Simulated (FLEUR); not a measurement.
# Fe3RhN: parallel and opposed starts

Does Fe3RhN prefer parallel or opposed moments?

Method: PBE; all-electron FLAPW, Dirac cores, scalar-relativistic bands, in FLEUR MaX-R8.1.

**1. The starting structure**

Symmetry: Pm-3m, No. 221, cubic system. The conventional cell has a = 3.839 Å, b = 3.839 Å, c = 3.839 Å, α = 90.00°, β = 90.00°, γ = 90.00°. Nearest to Fe lie 2 N at 1.92 Å. Nearest to Rh lie 12 Fe at 2.71 Å. N has 6 Fe at 1.92 Å nearest. Farther neighbours and most contacts between anions are not listed.

As a file:

```
Fe Rh N
1.0
     3.83944    0.00000    0.00000
     0.00000    3.83944    0.00000
     0.00000    0.00000    3.83944
Fe Rh N
3 1 1
Direct
  0.00000 0.50000 0.50000
  0.50000 0.50000 0.00000
  0.50000 0.00000 0.50000
  0.00000 0.00000 0.00000
  0.50000 0.50000 0.50000
```

The cell comes from a database of computed structures and need not be the stable phase.

**2. Run 1 (ferro +++)**

The parallel start comes first: it shows whether parallel moments hold.

inpgen writes inp.xml from crystal.txt; cutoffs, mixing, functional, smearing and local orbitals are then set in the file. The k list default-1 (kpts.xml, not shown) is a Γ-centred 8×8×8 mesh; where the ranks do not divide the number of points, some are split in two of half the weight.

inp.xml

```
<?xml version="1.0" encoding="UTF-8" standalone="no"?>
<fleurInput fleurInputVersion="0.39">
   <comment>
      Fe3RhN
   </comment>
   <calculationSetup>
      <cutoffs Kmax="3.96" Gmax="13.9" GmaxXC="13.9" numbands="0"/>
      <scfLoop itmax="90" minDistance="0.00002" maxIterBroyd="15" imix="Anderson" alpha="0.05" precondParam="0.0" spinf="2.0" sdNocoIR="T"/>
      <coreElectrons ctail="T" frcor="F" kcrel="0" coretail_lmax="0"/>
      <xcFunctional name="pbe" relativisticCorrections="F"/>
      <magnetism jspins="2"/>
      <soc l_soc="F" theta="0.0" phi="0.0" spav="F"/>
      <expertModes spex="0" secvar="F"/>
      <geometryOptimization l_f="F" forcealpha="1.0" forcemix="BFGS" epsdisp="0.00001" epsforce="0.00001"/>
      <ldaU l_linMix="F" mixParam="0.05" spinf="1.0"/>
   </calculationSetup>
   <cell>
      <bzIntegration valenceElectrons="68.0" mode="hist" fermiSmearingEnergy="0.00293995">
         <kPointListSelection listName="default-1"/>
         <xi:include xmlns:xi="http://www.w3.org/2001/XInclude" href="kpts.xml"> </xi:include>
      </bzIntegration>
      <xi:include xmlns:xi="http://www.w3.org/2001/XInclude" href="sym.xml"> </xi:include>
      <bulkLattice scale="1.0">
         <bravaisMatrix>
            <row-1>    7.2554821412205959     0.0000000000000000     0.0000000000000000</row-1>
            <row-2>    0.0000000000000000     7.2554821412205959     0.0000000000000000</row-2>
            <row-3>    0.0000000000000000     0.0000000000000000     7.2554821412205959</row-3>
         </bravaisMatrix>
      </bulkLattice>
   </cell>
   <atomSpecies>
      <species name="Iron (Fe) 2.800" element="Fe" atomicNumber="26">
         <mtSphere radius="2.26" gridPoints="747" logIncrement="0.016"/>
         <atomicCutoffs lmax="8" lnonsphr="6"/>
         <electronConfig flipSpins="F">
            <coreConfig>(1s1/2) (2s1/2) (2p1/2) (2p3/2)</coreConfig>
            <valenceConfig>(3s1/2) (3p1/2) (3p3/2) (4s1/2) (3d3/2) (3d5/2)</valenceConfig>
            <stateOccupation state="(3d3/2)" spinUp="1.4" spinDown="1.0"/>
            <stateOccupation state="(3d5/2)" spinUp="3.0" spinDown="0.6"/>
         </electronConfig>
         <energyParameters s="4" p="4" d="3" f="4"/>
         <lo type="SCLO" l="0" n="3" eDeriv="0"/>
         <lo type="SCLO" l="1" n="3" eDeriv="0"/>
      </species>
      <species name="Rhodium (Rh)" element="Rh" atomicNumber="45">
         <mtSphere radius="2.74" gridPoints="905" logIncrement="0.014"/>
         <atomicCutoffs lmax="10" lnonsphr="8"/>
         <electronConfig flipSpins="F">
            <coreConfig>(1s1/2) (2s1/2) (2p1/2) (2p3/2) (3s1/2) (3p1/2) (3p3/2) (4s1/2) (3d3/2) (3d5/2)</coreConfig>
            <valenceConfig>(4p1/2) (4p3/2) (5s1/2) (4d3/2) (4d5/2)</valenceConfig>
            <stateOccupation state="(5s1/2)" spinUp="0.500000" spinDown="0.500000"/>
            <stateOccupation state="(4d3/2)" spinUp="1.600000" spinDown="1.600000"/>
            <stateOccupation state="(4d5/2)" spinUp="2.400000" spinDown="2.400000"/>
         </electronConfig>
         <energyParameters s="5" p="5" d="4" f="4"/>
         <lo type="SCLO" l="1" n="4" eDeriv="0"/>
      </species>
      <species name="Nitrogen (N)" element="N" atomicNumber="7">
         <mtSphere radius="1.28" gridPoints="423" logIncrement="0.024"/>
         <atomicCutoffs lmax="6" lnonsphr="4"/>
         <electronConfig flipSpins="F">
            <coreConfig>(1s1/2)</coreConfig>
            <valenceConfig>(2s1/2) (2p1/2) (2p3/2)</valenceConfig>
            <stateOccupation state="(2p1/2)" spinUp="0.500000" spinDown="0.500000"/>
            <stateOccupation state="(2p3/2)" spinUp="1.000000" spinDown="1.000000"/>
         </electronConfig>
         <energyParameters s="2" p="2" d="3" f="4"/>
      </species>
   </atomSpecies>
   <atomGroups>
      <atomGroup species="Iron (Fe) 2.800">
         <relPos label="                   1">.0000000000 1.000/2.000 1.000/2.000</relPos>
         <relPos label="                   2">1.000/2.000 1.000/2.000 .0000000000</relPos>
         <relPos label="                   3">1.000/2.000 .0000000000 1.000/2.000</relPos>
         <force calculate="T" relaxXYZ="TTT"/>
      </atomGroup>
      <atomGroup species="Rhodium (Rh)">
         <relPos label="                   4">.0000000000 .0000000000 .0000000000</relPos>
         <force calculate="T" relaxXYZ="TTT"/>
      </atomGroup>
      <atomGroup species="Nitrogen (N)">
         <relPos label="                   5">1.000/2.000 1.000/2.000 1.000/2.000</relPos>
         <force calculate="T" relaxXYZ="TTT"/>
      </atomGroup>
   </atomGroups>
   <output dos="F" band="F" slice="F">
      <bandDOS minEnergy="-.5*Htr" maxEnergy="0.5*Htr" sigma="0.015" storeEVData="T"/>
      <plotting iplot="0" polar="F">
         <plot TwoD="T" vec1="  1.0  0.0  0.0" vec2="  0.0  1.0  0.0" vec3="  0.0  0.0  1.0" zero="  0.0  0.0  0.0" file="plot"/>
      </plotting>
      <moessbauerParams electricFieldGradient="F" isomerShift="F" coreHyperfine="F" valenceHyperfine="F"/>
   </output>
</fleurInput>
```

crystal.txt

```
Fe3RhN
&input film=F cartesian=F /
3.83943580330  0.00000000000  0.00000000000
0.00000000000  3.83943580330  0.00000000000
0.00000000000  0.00000000000  3.83943580330
1.8897261246
1.0 1.0 1.0

5
26 0.00000000000  0.50000000000  0.50000000000 : 2.800
26 0.50000000000  0.50000000000  0.00000000000 : 2.800
26 0.50000000000  0.00000000000  0.50000000000 : 2.800
45 0.00000000000  0.00000000000  0.00000000000
7 0.50000000000  0.50000000000  0.50000000000

&kpt div1=8 div2=8 div3=8 gamma=T /
```

On the command line:

```
$ OMP_NUM_THREADS=1 inpgen -f crystal.txt > inpgen.log  # inp.xml is then edited as shown
$ OMP_NUM_THREADS=1 mpirun -n 4 fleur_MPI > fleur.log
```

Output:

```text
Welcome to FLEUR        (www.flapw.de)
      MaX-Release 8.1          (www.max-centre.eu)

 ========== k-point set info ==========
 Selected k-point list: default-1
 k-point list type: mesh
 0 x 0 x 0
 Number of k points: 36

 ------------Calculation Setup---------------------------
 Number of MPI-tasks      :            4
 Number of PE/node        :            4
 Number of OMP-threads    :            1
 k-points in parallel     :            4
 pe's per k-point         :            1
 No of k-point loops      :            9
 Eigenvalue solver        :       lapack
 Number of basis functions:          462
 Approximate size of matrices (H+S) per k-point:         0.003 GB
 --------------------------------------------------------
 Iteration:     1   Distance:      44.38794500 me/bohr^3
 Iteration:     2   Distance:      20.24912676 me/bohr^3
 Iteration:     3   Distance:      17.31990014 me/bohr^3
 Iteration:     4   Distance:       8.59559546 me/bohr^3
 Iteration:     5   Distance:       7.36278927 me/bohr^3
 Iteration:     6   Distance:       5.16583013 me/bohr^3
 Iteration:     7   Distance:       2.84445709 me/bohr^3
 Iteration:     8   Distance:       1.91272202 me/bohr^3
 Iteration:     9   Distance:       1.74414883 me/bohr^3
 Iteration:    10   Distance:       2.42553356 me/bohr^3
 Iteration:    11   Distance:       0.86953546 me/bohr^3
 Iteration:    12   Distance:       0.63537717 me/bohr^3
 Iteration:    13   Distance:       0.33858197 me/bohr^3
 Iteration:    14   Distance:       0.24128442 me/bohr^3
 Iteration:    15   Distance:       0.09370646 me/bohr^3
 Iteration:    16   Distance:       0.08775143 me/bohr^3
 Iteration:    17   Distance:       0.08042434 me/bohr^3
 Iteration:    18   Distance:       0.04547313 me/bohr^3
 Iteration:    19   Distance:       0.01196250 me/bohr^3
 Iteration:    20   Distance:       0.00937428 me/bohr^3
 Iteration:    21   Distance:       0.00450307 me/bohr^3
 Iteration:    22   Distance:       0.00377266 me/bohr^3
 Iteration:    23   Distance:       0.00417198 me/bohr^3
 Iteration:    24   Distance:       0.00089005 me/bohr^3
 Iteration:    25   Distance:       0.00012559 me/bohr^3
 Iteration:    26   Distance:       0.00009242 me/bohr^3
 Iteration:    27   Distance:       0.00002874 me/bohr^3
 Iteration:    28   Distance:       0.00000865 me/bohr^3

 ********************************************************************
 Run finished successfully
 Stop message:
   all done
 ********************************************************************

--- out.xml (last complete iteration) ---
<iteration numberForCurrentRun="   28" overallNumber="   28">
         [... left out ...]
         <bandgap value="0.0062945985" units="eV"/>
         <sumValenceSingleParticleEnergies value="-41.4773207455" units="Htr"/>
         <FermiEnergy value="0.4163156574" units="Htr"/>
         <valenceDensity>
            <mtCharges spin="1">
               <mtCharge atomType="1" total="8.7114538" s="1.1699859" p="3.1904571" d="4.3154158" f="0.0268109"/>
               <mtCharge atomType="2" total="7.7531749" s="0.2333163" p="3.2263258" d="4.2484896" f="0.0310444"/>
               <mtCharge atomType="3" total="1.4289635" s="0.4761736" p="0.9442116" d="0.0076686" f="0.0007860"/>
            </mtCharges>
            <mtCharges spin="2">
               <mtCharge atomType="1" total="6.1199889" s="1.1574327" p="3.1907377" d="1.7399517" f="0.0235089"/>
               <mtCharge atomType="2" total="6.8491766" s="0.2744739" p="3.2731007" d="3.2670678" f="0.0257817"/>
               <mtCharge atomType="3" total="1.4119669" s="0.4755971" p="0.9295691" d="0.0062816" f="0.0004679"/>
            </mtCharges>
            <spinDependentCharge spin="1" total="38.3038831" interstitial="2.9873833" mtSpheres="35.3164998"/>
            <spinDependentCharge spin="2" total="29.6961169" interstitial="3.0750067" mtSpheres="26.6211102"/>
            <totalCharge value="68.0000000000"/>
         </valenceDensity>
         [... left out ...]
         <allElectronCharges>
            <spinDependentCharge spin="1" total="69.3038831" interstitial="2.9876830" mtSpheres="66.3162001"/>
            <spinDependentCharge spin="2" total="60.6961169" interstitial="3.0753162" mtSpheres="57.6208006"/>
            <totalCharge value="129.9999999805"/>
         </allElectronCharges>
         <magneticMomentsInMTSpheres units="muBohr">
            <globalMagMoment atomType="1" vec="0.00000   0.00000   2.59146"/>
            <localMagMoment atomType="1" vec="0.00000   0.00000   2.59146"/>
            <globalMagMoment atomType="2" vec="0.00000   0.00000   0.90401"/>
            <localMagMoment atomType="2" vec="0.00000   0.00000   0.90401"/>
            <globalMagMoment atomType="3" vec="0.00000   0.00000   0.01700"/>
            <localMagMoment atomType="3" vec="0.00000   0.00000   0.01700"/>
         </magneticMomentsInMTSpheres>
         <moessbauerParams unitsHFF="kG" unitsIS="e/bohr^3" unitsEFG="Htr/bohr^2">
         </moessbauerParams>
         <totalEnergy value="    -8658.4248446267" units="Htr">
            <sumOfEigenvalues value="    -5081.5325564561">
               <coreElectrons value="-5040.0552357106"/>
               <valenceElectrons value="-41.4773207455"/>
            </sumOfEigenvalues>
            <densityCoulombPotentialIntegral value="-13586.9649008450"/>
            <densityEffectivePotentialIntegral value="-13994.9674776179"/>
            <chargeDenXCDenIntegral value="-313.7238641598"/>
            <FockExchangeEnergyValence value="0.0000000000"/>
            <FockExchangeEnergyCore value="0.0000000000"/>
            <atomTypeDependentContributions atomType="1">
               <electronNucleiInteractionDifferentMTs value="4559.3799759957"/>
               <MadelungTerm value="-34.1694987551"/>
            </atomTypeDependentContributions>
            <atomTypeDependentContributions atomType="2">
               <electronNucleiInteractionDifferentMTs value="5791.6052809816"/>
               <MadelungTerm value="-13.4039791624"/>
            </atomTypeDependentContributions>
            <atomTypeDependentContributions atomType="3">
               <electronNucleiInteractionDifferentMTs value="60.2051962554"/>
               <MadelungTerm value="-5.8895200560"/>
            </atomTypeDependentContributions>
            <tkbTimesEntropy value="0.0035124773"/>
            <freeEnergy value="-8658.4283571040"/>
            <extrapolationTo0K value="-8658.4266008653"/>
         </totalEnergy>
         <densityConvergence units="me/bohr^3">
            <chargeDensity spin="1" distance="0.0000063282"/>
            <chargeDensity spin="2" distance="0.0000054465"/>
            <overallChargeDensity distance="0.0000086490"/>
            <spinDensity distance="0.0000080384"/>
         </densityConvergence>
      </iteration>
```

The job ended after 38 s (4 MPI ranks of Intel Xeon 6975P-C (Granite Rapids), shared host; peak memory 0.32 GiB; 2.5 min of CPU time).

Spin moment in the muffin-tin sphere by atom:

```
atom  spin moment in the muffin-tin sphere (μB)
 Fe1                                       2.59
 Fe2                                       2.59
 Fe3                                       2.59
 Rh4                                       0.90
  N5                                       0.02
```

Read from the output:

| Quantity | Value |
| --- | --- |
| free energy | -235607.8383 eV |
| program's band gap on this mesh (in a metal only a level spacing) | 0.006295 eV |
| magnetization | 8.608 μB |
| final state | ferromagnetic |

After 28 cycles the largest moment stands at 2.59 μB.

(Continued in part 2 of 3.)

[Logs and program files are shortened in this print: banners, set-up blocks, solver, clock and traceback lines can be left out without a mark of their own.]

[Logs are printed without paths, hosts, clocks, repeated set-up lines and the standing remarks that a program may print on its own settings, such as how far it seeks lower states.]

[Hosts, paths, dates, database ids (printed as entryN), source tags and the programs' standing remarks are cut or masked in the printed files.]

[Where a cell is said to come from a database of computed structures, the database is the Materials Project.]
